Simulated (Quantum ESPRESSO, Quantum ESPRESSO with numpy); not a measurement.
# CdSe: deformation potentials from strained cells, part 2 of 2

Aim: how do the band edges of CdSe move and split under small strains? The cell was relaxed beforehand at this level; its volume lies 6.0 % under that of the starting entry.

Quantum ESPRESSO 7.5; DFT LDA, scalar-relativistic, plane waves, GBRV ultrasoft pseudopotentials.

So far. Step 6 (Ground state of the strained cell: uniform, -1 %): The run ends at a pressure of 1.74 GPa. Step 8 (Ground state of the strained cell: along z, +1 %): The run ends at a pressure of -0.70 GPa.

### Step 10. Ground state of the strained cell: along z, -1 %

The same strain reversed: the difference of the two runs gives the linear term.

The cell differs from the one that the last finished run ended in (a 4.275 → 4.232 Å, b 4.275 → 4.232 Å, α 60.2 → 59.8°, β 60.2 → 59.8°, γ 59.7 → 60.3°).

scf.in

```
&CONTROL
  calculation = 'scf'
  prefix      = 'x'
  outdir      = './tmp'
  pseudo_dir  = './pseudo'
  tprnfor     = .true.
  tstress     = .true.
/
&SYSTEM
  ibrav       = 0
  nat         = 2
  ntyp        = 2
  ecutwfc     = 40.0
  ecutrho     = 240.0
  occupations = 'smearing'
  smearing    = 'gaussian'
  degauss     = 0.002
/
&ELECTRONS
  conv_thr         = 1.0d-10
  mixing_beta      = 0.7
  electron_maxstep = 100
/
ATOMIC_SPECIES
 Cd    112.4140  Cd.upf
 Se     78.9710  Se.upf
CELL_PARAMETERS angstrom
     0.000000000    3.007511480    2.977436365
     3.007511480    0.000000000    2.977436365
     3.007511480    3.007511480    0.000000000
ATOMIC_POSITIONS crystal
 Cd     0.000000000   0.000000000   0.000000000
 Se     0.750000000   0.750000000   0.750000000
K_POINTS automatic
 8 8 8 0 0 0
```

Run with:

```
OMP_NUM_THREADS=1 mpirun -n 4 pw.x -nk 4 -in scf.in > scf.out
```

Log:

```text
[banner, memory and clock lines left out]
Program PWSCF v.7.5

     Message from routine setup:
     using ibrav=0 with symmetry is DISCOURAGED, use correct ibrav instead

     G-vector sticks info

     bravais-lattice index     =            0
     lattice parameter (alat)  =       7.9974  a.u.
     unit-cell volume          =     363.4826 (a.u.)^3
     number of atoms/cell      =            2
     number of atomic types    =            2
[...]
Computing stress (Cartesian axis) and pressure

     negative rho (up, down):  2.185E-02 0.000E+00
          total   stress  (Ry/bohr**3)                   (kbar)     P=        4.60
   0.00002733  -0.00000000   0.00000000            4.02       -0.00        0.00
   0.00000000   0.00002733  -0.00000000            0.00        4.02       -0.00
  -0.00000000  -0.00000000   0.00003924           -0.00       -0.00        5.77

     XML data file, charge density, pseudopotentials, collected wavefunctions
[key lines of the parts left out:]
!    total energy              =    -157.78630802 Ry
the Fermi energy is     5.6875 ev
convergence has been achieved in  11 iterations
```

Wall time 11 s (4 MPI ranks of Arm Neoverse V1, shared host); peak memory 0.31 GiB; 42 s of CPU time.

The run ends at a pressure of 0.46 GPa.

### Step 11. Strained cell: along z, -1 %

bands.in

```
&CONTROL
  verbosity = 'high'
  calculation = 'bands'
  prefix      = 'x'
  outdir      = './tmp'
  pseudo_dir  = './pseudo'
/
&SYSTEM
  nbnd = 17
  ibrav       = 0
  nat         = 2
  ntyp        = 2
  ecutwfc     = 40.0
  ecutrho     = 240.0
  occupations = 'smearing'
  smearing    = 'gaussian'
  degauss     = 0.002
/
&ELECTRONS
  diago_full_acc = .true.
  diago_thr_init = 1.0d-9
  conv_thr         = 1.0d-10
  mixing_beta      = 0.7
  electron_maxstep = 100
/
ATOMIC_SPECIES
 Cd    112.4140  Cd.upf
 Se     78.9710  Se.upf
CELL_PARAMETERS angstrom
     0.000000000    3.007511480    2.977436365
     3.007511480    0.000000000    2.977436365
     3.007511480    3.007511480    0.000000000
ATOMIC_POSITIONS crystal
 Cd     0.000000000   0.000000000   0.000000000
 Se     0.750000000   0.750000000   0.750000000
K_POINTS crystal
 2
   0.000000000  0.000000000  0.000000000 1
   0.000000000  0.000000000  0.000000000 1
```

Run with:

```
OMP_NUM_THREADS=1 mpirun -n 4 pw.x -nk 4 -in bands.in > bands.out
```

Log:

```text
[banner, memory and clock lines left out]
Program PWSCF v.7.5

     Atomic positions and unit cell read from directory:
     ./tmp/x.save/

     Message from routine setup:
     using ibrav=0 with symmetry is DISCOURAGED, use correct ibrav instead

     Message from routine divide_et_impera:
     suboptimal parallelization: some nodes have no k-points

     G-vector sticks info

     bravais-lattice index     =            0
     lattice parameter (alat)  =       7.9974  a.u.
     unit-cell volume          =     363.4826 (a.u.)^3
     number of atoms/cell      =            2
[...]
Davidson diagonalization with overlap

     Computing kpt #:     1  of     1 on this pool

     ethr =  1.00E-09,  avg # of iterations = 55.0

     End of band structure calculation

          k = 0.0000 0.0000 0.0000 (  1471 PWs)   bands (ev):

    -7.4040  -2.5251  -2.5251  -2.5204  -2.0946  -2.0905   5.5476   5.5476
     5.5808   5.9419  11.3269  11.3285  11.3285  15.1784  16.7561  16.9091
    17.4356

          k = 0.0000 0.0000 0.0000 (  1471 PWs)   bands (ev):

    -7.4040  -2.5251  -2.5251  -2.5204  -2.0946  -2.0905   5.5476   5.5476
     5.5808   5.9419  11.3269  11.3285  11.3285  15.1784  16.7561  16.9091
    17.4356

     XML data file, pseudopotentials, collected wavefunctions
```

Wall time 1.6 s (4 MPI ranks); peak memory 0.31 GiB; 6 s of CPU time.

From the highest filled level of the list; bands 1 to 9 are filled. Levels at the listed points:

```csv
k1,k2,k3,band 7 (eV),band 8 (eV),band 9 (eV),band 10 (eV),band 11 (eV),band 12 (eV)
0,0,0,-0.0332,-0.0332,0,0.361,5.746,5.748
0,0,0,-0.0332,-0.0332,0,0.361,5.746,5.748
```

### Step 12. Ground state of the strained cell: shear along [111], +1 %

A shear along [111] gives the trigonal potential and C44. The ions follow it, since the sublattices can shift against each other.

The cell differs from the one that the last finished run ended in (a 4.232 → 4.296 Å, b 4.232 → 4.296 Å, c 4.253 → 4.296 Å, α 59.8 → 58.7°, β 59.8 → 58.7°, γ 60.3 → 58.7°).

relax.in

```
&CONTROL
  calculation   = 'relax'
  prefix        = 'x'
  outdir        = './tmp'
  pseudo_dir    = './pseudo'
  tprnfor       = .true.
  tstress       = .true.
  forc_conv_thr = 1.5d-04
  etot_conv_thr = 1.0d-06
  nstep         = 40
/
&SYSTEM
  ibrav       = 0
  nat         = 2
  ntyp        = 2
  ecutwfc     = 40.0
  ecutrho     = 240.0
  occupations = 'smearing'
  smearing    = 'gaussian'
  degauss     = 0.002
/
&ELECTRONS
  conv_thr         = 1.0d-10
  mixing_beta      = 0.7
  electron_maxstep = 100
/
&IONS
/
ATOMIC_SPECIES
 Cd    112.4140  Cd.upf
 Se     78.9710  Se.upf
CELL_PARAMETERS angstrom
     0.060150230    3.037586595    3.037586595
     3.037586595    0.060150230    3.037586595
     3.037586595    3.037586595    0.060150230
ATOMIC_POSITIONS crystal
 Cd     0.000000000   0.000000000   0.000000000
 Se     0.750000000   0.750000000   0.750000000
K_POINTS automatic
 8 8 8 0 0 0
```

Run with:

```
OMP_NUM_THREADS=1 mpirun -n 4 pw.x -nk 4 -in relax.in > relax.out
```

Log:

```text
[banner, memory and clock lines left out]
Program PWSCF v.7.5

     Message from routine setup:
     using ibrav=0 with symmetry is DISCOURAGED, use correct ibrav instead

     G-vector sticks info

     bravais-lattice index     =            0
     lattice parameter (alat)  =       8.1187  a.u.
     unit-cell volume          =     367.0448 (a.u.)^3
     number of atoms/cell      =            2
     number of atomic types    =            2
[...]
bfgs converged in   6 scf cycles and   5 bfgs steps
     (criteria: energy <  1.0E-06 Ry, force <  1.5E-04 Ry/Bohr)

     End of BFGS Geometry Optimization

     Final energy             =    -157.7860561765 Ry

     File ./tmp/x.bfgs deleted, as requested
Begin final coordinates

ATOMIC_POSITIONS (crystal)
Cd              -0.0021161127       -0.0021161127       -0.0021161127
Se               0.7521161127        0.7521161127        0.7521161127
End final coordinates

     XML data file, charge density, pseudopotentials, collected wavefunctions
[key lines of the parts left out:]
!    total energy              =    -157.78605618 Ry
the Fermi energy is     5.6765 ev
convergence has been achieved in   6 iterations
```

The job ended after 48 s (4 MPI ranks; peak memory 0.31 GiB).

### Step 13. Strained cell: shear along [111], +1 %

bands.in

```
&CONTROL
  verbosity = 'high'
  calculation   = 'bands'
  prefix        = 'x'
  outdir        = './tmp'
  pseudo_dir    = './pseudo'
/
&SYSTEM
  nbnd = 17
  ibrav       = 0
  nat         = 2
  ntyp        = 2
  ecutwfc     = 40.0
  ecutrho     = 240.0
  occupations = 'smearing'
  smearing    = 'gaussian'
  degauss     = 0.002
/
&ELECTRONS
  diago_full_acc = .true.
  diago_thr_init = 1.0d-9
  conv_thr         = 1.0d-10
  mixing_beta      = 0.7
  electron_maxstep = 100
/
ATOMIC_SPECIES
 Cd    112.4140  Cd.upf
 Se     78.9710  Se.upf
CELL_PARAMETERS angstrom
     0.060150230    3.037586595    3.037586595
     3.037586595    0.060150230    3.037586595
     3.037586595    3.037586595    0.060150230
ATOMIC_POSITIONS crystal
 Cd    -0.002116113  -0.002116113  -0.002116113
 Se     0.752116113   0.752116113   0.752116113
K_POINTS crystal
 2
   0.000000000  0.000000000  0.000000000 1
   0.000000000  0.000000000  0.000000000 1
```

Run with:

```
OMP_NUM_THREADS=1 mpirun -n 4 pw.x -nk 4 -in bands.in > bands.out
```

Log:

```text
[banner, memory and clock lines left out]
Program PWSCF v.7.5

     Atomic positions and unit cell read from directory:
     ./tmp/x.save/

     Message from routine setup:
     using ibrav=0 with symmetry is DISCOURAGED, use correct ibrav instead

     Message from routine divide_et_impera:
     suboptimal parallelization: some nodes have no k-points

     G-vector sticks info

     bravais-lattice index     =            0
     lattice parameter (alat)  =       8.1187  a.u.
     unit-cell volume          =     367.0448 (a.u.)^3
     number of atoms/cell      =            2
[...]
Davidson diagonalization with overlap

     Computing kpt #:     1  of     1 on this pool

     ethr =  1.00E-09,  avg # of iterations = 60.0

     End of band structure calculation

          k = 0.0000 0.0000 0.0000 (  1549 PWs)   bands (ev):

    -7.4683  -2.6223  -2.6035  -2.6035  -2.1919  -2.1919   5.3280   5.4791
     5.4791   5.7887  10.9953  11.3222  11.3222  15.0166  16.6806  16.6806
    17.2740

          k = 0.0000 0.0000 0.0000 (  1549 PWs)   bands (ev):

    -7.4683  -2.6223  -2.6035  -2.6035  -2.1919  -2.1919   5.3280   5.4791
     5.4791   5.7887  10.9953  11.3222  11.3222  15.0166  16.6806  16.6806
    17.2740

     XML data file, pseudopotentials, collected wavefunctions
```

It took 1.6 s on 4 MPI ranks; peak memory 0.31 GiB; 6.2 s of CPU time.

From the highest filled level of the list; bands 1 to 9 are filled. Levels at the listed points:

```csv
k1,k2,k3,band 7 (eV),band 8 (eV),band 9 (eV),band 10 (eV),band 11 (eV),band 12 (eV)
0,0,0,-0.1512,0,0,0.3096,5.516,5.843
0,0,0,-0.1512,0,0,0.3096,5.516,5.843
```

### Step 14. Ground state of the strained cell: shear along [111], -1 %

The opposite sign, so that central differences cancel the even orders.

The cell differs from the one that the last finished run ended in (a 4.296 → 4.211 Å, b 4.296 → 4.211 Å, c 4.296 → 4.211 Å, α 58.7 → 61.3°, β 58.7 → 61.3°, γ 58.7 → 61.3°).

Changes to relax.in since step 12:

```diff
@@ -32,5 +32,5 @@
 CELL_PARAMETERS angstrom
-     0.060150230    3.037586595    3.037586595
-     3.037586595    0.060150230    3.037586595
-     3.037586595    3.037586595    0.060150230
+    -0.060150230    2.977436365    2.977436365
+     2.977436365   -0.060150230    2.977436365
+     2.977436365    2.977436365   -0.060150230
 ATOMIC_POSITIONS crystal
```

Run with:

```
OMP_NUM_THREADS=1 mpirun -n 4 pw.x -nk 4 -in relax.in > relax.out
```

Log:

```text
[banner, memory and clock lines left out]
Program PWSCF v.7.5

     Message from routine setup:
     using ibrav=0 with symmetry is DISCOURAGED, use correct ibrav instead

     G-vector sticks info

     bravais-lattice index     =            0
     lattice parameter (alat)  =       7.9579  a.u.
     unit-cell volume          =     367.0433 (a.u.)^3
     number of atoms/cell      =            2
     number of atomic types    =            2
[...]
bfgs converged in   6 scf cycles and   5 bfgs steps
     (criteria: energy <  1.0E-06 Ry, force <  1.5E-04 Ry/Bohr)

     End of BFGS Geometry Optimization

     Final energy             =    -157.7860672671 Ry

     File ./tmp/x.bfgs deleted, as requested
Begin final coordinates

ATOMIC_POSITIONS (crystal)
Cd               0.0022678093        0.0022678093        0.0022678093
Se               0.7477321907        0.7477321907        0.7477321907
End final coordinates

     XML data file, charge density, pseudopotentials, collected wavefunctions
[key lines of the parts left out:]
!    total energy              =    -157.78606727 Ry
the Fermi energy is     5.6407 ev
convergence has been achieved in   5 iterations
```

Elapsed: 47 s, on 4 MPI ranks; peak memory 0.31 GiB.

The relaxation ends 3.0 meV an atom lower, with a largest force of 4.4e-5 eV/Å.

### Step 15. Strained cell: shear along [111], -1 %

Changes to bands.in since step 13:

```diff
@@ -29,8 +29,8 @@
 CELL_PARAMETERS angstrom
-     0.060150230    3.037586595    3.037586595
-     3.037586595    0.060150230    3.037586595
-     3.037586595    3.037586595    0.060150230
+    -0.060150230    2.977436365    2.977436365
+     2.977436365   -0.060150230    2.977436365
+     2.977436365    2.977436365   -0.060150230
 ATOMIC_POSITIONS crystal
- Cd    -0.002116113  -0.002116113  -0.002116113
- Se     0.752116113   0.752116113   0.752116113
+ Cd     0.002267809   0.002267809   0.002267809
+ Se     0.747732191   0.747732191   0.747732191
 K_POINTS crystal
```

Run with:

```
OMP_NUM_THREADS=1 mpirun -n 4 pw.x -nk 4 -in bands.in > bands.out
```

Log:

```text
[banner, memory and clock lines left out]
Program PWSCF v.7.5

     Atomic positions and unit cell read from directory:
     ./tmp/x.save/

     Message from routine setup:
     using ibrav=0 with symmetry is DISCOURAGED, use correct ibrav instead

     Message from routine divide_et_impera:
     suboptimal parallelization: some nodes have no k-points

     G-vector sticks info

     bravais-lattice index     =            0
     lattice parameter (alat)  =       7.9579  a.u.
     unit-cell volume          =     367.0433 (a.u.)^3
     number of atoms/cell      =            2
[...]
Davidson diagonalization with overlap

     Computing kpt #:     1  of     1 on this pool

     ethr =  1.00E-09,  avg # of iterations = 70.0

     End of band structure calculation

          k = 0.0000 0.0000 0.0000 (  1555 PWs)   bands (ev):

    -7.4683  -2.6162  -2.6162  -2.5966  -2.1918  -2.1918   5.3878   5.3878
     5.5063   5.7934  11.0935  11.0935  11.4525  15.0171  16.6789  16.6789
    17.3203

          k = 0.0000 0.0000 0.0000 (  1555 PWs)   bands (ev):

    -7.4683  -2.6162  -2.6162  -2.5966  -2.1918  -2.1918   5.3878   5.3878
     5.5063   5.7934  11.0935  11.0935  11.4525  15.0171  16.6789  16.6789
    17.3203

     XML data file, pseudopotentials, collected wavefunctions
```

Wall time 1.7 s (4 MPI ranks); peak memory 0.31 GiB.

From the highest filled level of the list; bands 1 to 9 are filled. Levels at the listed points:

```csv
k1,k2,k3,band 7 (eV),band 8 (eV),band 9 (eV),band 10 (eV),band 11 (eV),band 12 (eV)
0,0,0,-0.1185,-0.1185,0,0.2871,5.587,5.587
0,0,0,-0.1185,-0.1185,0,0.2871,5.587,5.587
```

### Step 16. Deformation potentials

Levels of different cells share no zero. Differences between bands need none; single edges are taken against the potential at the nuclei.

This step: DFT LDA, scalar-relativistic, plane waves, GBRV ultrasoft pseudopotentials (Quantum ESPRESSO with numpy post-processing).

Numbers from this step:

| Quantity | Value |
| --- | --- |
| bulk modulus | 58.3 GPa |
| conduction volume potential | -3.959 eV, from the electrostatic potential at the nuclei |
| valence volume potential | -2.04 eV, from the electrostatic potential at the nuclei |
| C11 | 70.4 GPa |
| C12 | 52 GPa |
| C44 | 23.8 GPa |
| shear deformation potential b | -1.113 eV (Bir-Pikus, valence band at Γ) |
| shear deformation potential d | -2.595 eV (Bir-Pikus, valence band at Γ) |
| effective acoustic potentials | 3.96, 5.02 eV, electrons and holes, as the scattering model takes them: the volume part, with a shear part where a uniaxial potential or b and d were obtained; below cubic symmetry the r.m.s. over the strain directions that were run, each counted once |
| volume deformation potential of the gap | -1.919 eV, dE_gap/dlnV |
| pressure coefficient of the gap | 32.9 meV/GPa |

Central differences at +-0.01; hydro per unit volume strain; trig: xy = yz = xz; mean over a degenerate set; potential at the nuclei: smooth potential under a Gaussian of 0.2 Å, mean over atoms; neither reference gives absolute potentials. Deformation, by row:

```csv
strain,band,point,kx (Å⁻¹),ky (Å⁻¹),kz (Å⁻¹),"dE/d(strain), from the electrostatic potential at the nuclei (eV)",the same from the deepest semicore band (eV),lowest branch less the mean (eV),highest branch less the mean (eV)
hydro,conduction,Γ,0,0,0,-3.959,-,-,-
hydro,valence,Γ,0,0,0,-2.04,-,0,0
zz,conduction,Γ,0,0,0,-3.957,-,-,-
zz,valence,Γ,0,0,0,-2.038,-,-2.226,1.113
trig,conduction,Γ,0,0,0,-0.229,-,-,-
trig,valence,Γ,0,0,0,0.075,-,-8.989,4.494
```

One per cent more volume, by uniform scaling, moves the gap of 0.36 eV by -19 meV.

### Step 17. Results

```json
{
 "bulk modulus": "58.3 GPa",
 "conduction volume potential": "-3.959 eV, from the electrostatic potential at the nuclei",
 "valence volume potential": "-2.04 eV, from the electrostatic potential at the nuclei",
 "C11": "70.4 GPa",
 "C12": "52 GPa",
 "C44": "23.8 GPa",
 "shear deformation potential b": "-1.113 eV (Bir-Pikus, valence band at Γ)",
 "shear deformation potential d": "-2.595 eV (Bir-Pikus, valence band at Γ)",
 "effective acoustic potentials": "3.96, 5.02 eV, electrons and holes, as the scattering model takes them: the volume part, with a shear part where a uniaxial potential or b and d were obtained; below cubic symmetry the r.m.s. over the strain directions that were run, each counted once",
 "volume deformation potential of the gap": "-1.919 eV, dE_gap/dlnV",
 "pressure coefficient of the gap": "32.9 meV/GPa"
}
```

The gap changes by -1.92 eV per unit of uniform volume strain, and by 33 meV per GPa of hydrostatic pressure. Uniform shrinking of the cell opens the gap. Differences between bands need no reference. Shifts of a single edge depend on the reference, and the one used here is not absolute. Spin–orbit coupling is left out, which can shift and split bands of the heavier elements.

[Launcher and loader lines and one remark on files are left out of these logs.]

[Logs are printed without paths, hosts, clocks, repeated set-up lines and the standing remarks that a program may print on its own settings, such as how far it seeks lower states.]

[Hosts, paths, dates, database ids (printed as entryN), source tags and the programs' standing remarks are cut or masked in the printed files.]
